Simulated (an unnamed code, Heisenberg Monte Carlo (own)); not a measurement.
## From J_ij to an ordering temperature, by hand: LaNiO3

The couplings of LaNiO3 come from one DFT run. What ordering temperature do they give in mean field, and can the program's values be reproduced by hand?

Method: PBE with U = 6 eV on Ni d; plane-wave spin-polarised DFT, collinear, PAW, exchange couplings from one run's states; PAW set soft_1, in the unnamed code.

## 1. The structure

The structure is trigonal, space group R-3c (No. 167). Conventional cell: a = 5.454 Å, b = 5.454 Å, c = 13.106 Å, α = 90.00°, β = 90.00°, γ = 120.00°. La has 12 O at 2.47 to 2.98 Å nearest. Nearest to Ni lie 6 O at 1.93 Å. Nearest to O lie 2 Ni at 1.93 Å and 4 La at 2.47 to 2.98 Å. Farther neighbours and most contacts between anions are not listed.

## 2. What the run gave

Contents of input.yaml:

```yaml
crystal:
  lattice:
    - [2.7268, 1.574318714, 4.3687333333]
    - [-2.7268, 1.574318714, 4.3687333333]
    - [0.0, -3.1486374281, 4.3687333333]
  atoms:
    - { symbol: La, position: [0.25, 0.25, 0.25] }
    - { symbol: La, position: [0.75, 0.75, 0.75] }
    - { symbol: Ni, position: [0.0, 0.0, 0.0], spin: 1.3 }
    - { symbol: Ni, position: [0.5, 0.5, 0.5], spin: 1.3 }
    - { symbol: O, position: [0.7967, 0.7033, 0.25] }
    - { symbol: O, position: [0.25, 0.7967, 0.7033] }
    - { symbol: O, position: [0.7033, 0.25, 0.7967] }
    - { symbol: O, position: [0.2033, 0.2967, 0.75] }
    - { symbol: O, position: [0.75, 0.2033, 0.2967] }
    - { symbol: O, position: [0.2967, 0.75, 0.2033] }
magnetization:
  spin_polarized: true
kpoints:
  mp_grid: { grid: [6, 6, 6] }
  band_path:
    path:
      - [0.0, 0.0, 0.0]
      - [0.5, 0.5, 0.5]
      - [0.7467602303, 0.2532397697, 0.5]
      - [0.5, -0.2532397697, 0.2532397697]
      - [0.5, 0.0, 0.0]
      - [0.0, 0.0, 0.0]
      - [0.3766198849, -0.3766198849, 0.0]
    npoints: 11
hamiltonian:
  xc: pbe
  hubbard:
    sites: [{ species: Ni, l: d, u_eff: 6.0, starting_ns: occupation_matrices }]
    projectors: ortho-atomic
  pseudopotentials: { kind: paw, paw: { folder: soft_1 } }
scf:
  occupations: { method: fermi_dirac, width: 0.05 }
  lower_state_search: "off"
output:
  write_bands: true
  eigenstates:
    nscf_kmesh: { grid: [8, 8, 8] }
    top_band: c94
    exchange_couplings: { magnetic: [{ species: Ni }] }
checkpoint:
  read: ground.run
```

Launch:

```
dft run input.yaml --threads 4 --pin off --max-ram 15360MiB --backend cpu --events-out ev --progress --plain --runs-dir out
```

Numbers of over 12 decimals in the logs are rounded to 6 here.

Log:

```text
[...]
k-point 1 ↑: bands = [... 43 lower, 11.7108, 11.7183, 11.7524, 12.0969, 12.2508, 14.2022, 14.2281, 16.5530, ... 8 higher]
  k-point 2 ↑: bands = [... 43 lower, 11.4387, 11.5557, 11.6409, 12.3997, 12.5189, 13.5823, 13.6433, 16.7409, ... 8 higher]
  k-point 31 ↓: bands = [... 43 lower, 11.4257, 11.4257, 11.4257, 15.7328, 15.7328, 15.7328, 15.7328, 16.9125, ... 8 higher]
Occupation matrices written to <dir>
[key lines of the parts left out:]
SCF converged after 14 iterations
Magnetization: 2.0000 μB (48.0000 up, 46.0000 down)
Free energy (F): -27586.649436 eV
Fermi energy:    12.726662 eV
```

Run time: 22 min. Hardware: 4 threads of Arm Neoverse V1, shared host; peak memory 3.1 GiB.

This run about the ferromagnetic state, at constrained moments, gave the couplings below. The convention is E = −Σ J_ij e_i·e_j over ordered pairs of unit vectors, so every pair counts twice and J > 0 favours parallel moments. The Ni atoms that carry the moments see the same couplings, so one of them stands for all; s is +1 for neighbours whose moment is parallel in this state and −1 for opposed ones.

```tsv
distance (Å)	neighbours z	s	J (meV)
3.83	6	+1	29.4
5.39	6	+1	-1.68
5.45	6	+1	-1.95
```

Shells beyond 5.45 Å are left out: from this cut on the running sum stays, over the next shells, within 2.5 % of the sum out to 11.5 Å, so closeness to the program's value is partly built in; the exercise shows the formula.

## 3. Mean-field temperature

Replace the neighbours of one spin by their thermal mean, ⟨e_j⟩ = s_j m ẑ. Since each pair enters the energy twice, the spin feels E = −h e_z with h = 2 J₀ m and J₀ = Σ z s J. A classical unit vector in this field has m = L(h/k_BT), and the Langevin function starts as L(x) ≈ x/3. A solution with m ≠ 0 first appears where 2 J₀/(3 k_BT) = 1.

| distance (Å) | z × s × J | term (meV) | running J₀ (meV) | 2 J₀/3k_B (K) |
| --- | --- | --- | --- | --- |
| 3.83 | 6 × (+1) × (29.4) | 176 | 176 | 1365 |
| 5.39 | 6 × (+1) × (-1.68) | -10.1 | 166 | 1287 |
| 5.45 | 6 × (+1) × (-1.95) | -11.7 | 155 | 1196 |

With k_B = 0.08617 meV/K: T = 2 × 154.6 / (3 × 0.08617) = 1196 K. The program, summing all shells, gives 1193 K.

## 4. Energies of other orders

The energy of a collinear order is −Σ z s J a spin, with the signs s of that order. Summed by program over every pair out to 11.5 Å, against the free energies of self-consistent runs at a smearing of 0.05 eV (meV a magnetic atom, above «ferro ++»; q in fractions of the reciprocal vectors of the smallest cell):

| typed order | from the couplings | self-consistent | largest moment (μB) |
| --- | --- | --- | --- |
| antiferro +− | 347 | 443 | 1.07 |

## 5. Outcome

| Item | Value |
| --- | --- |
| J₀ from the table | 155 meV |
| mean-field temperature by hand | 1196 K |
| mean-field temperature of the program | 1193 K |

In words: The table gives J₀ = 155 meV and a mean-field temperature of 1196 K, 0.25 % from the program's value. Summed by distance, the neighbours at 3.83 Å support the order most, with 176 meV. The negative terms, 2 of 3, work against the order and lower J₀ by 21.8 meV together. The couplings miss the energies of the other orders by up to 22 %; leaving out the last 1 Å of pairs moves the sums by up to 6.01 meV. Fluctuations lower the estimate: 711 K by Tyablikov, 773 K by Monte Carlo (own code), smoothed heat-capacity peak and 860 K by its susceptibility peak, against 1193 K in mean field.

**Limits.** This exercise is set only for crystals whose listed pairs give the program's mean-field value within 4 %, so that agreement is no test of the method. Temperatures are for classical spins of fixed length. The cell is a database entry; whether it is the phase that this substance takes at low temperature was not checked, so the results belong to this structure alone. The program's own search for lower states was off in the run that this rests on. This state has no gap, for one spin at least. Whether the real crystal is a metal was not checked: correlation or a distortion that this level or cell lacks can open a gap in such compounds, and a U can create order in a metal.

[Logs and program files are shortened in this print: banners, set-up blocks, solver, clock and traceback lines can be left out without a mark of their own.]

[Logs are printed without paths, hosts, clocks, repeated set-up lines and the standing remarks that a program may print on its own settings, such as how far it seeks lower states.]

[Hosts, paths, dates, database ids (printed as entryN), source tags and the programs' standing remarks are cut or masked in the printed files.]

[Where a cell is said to come from a database of computed structures, the database is the Materials Project.]
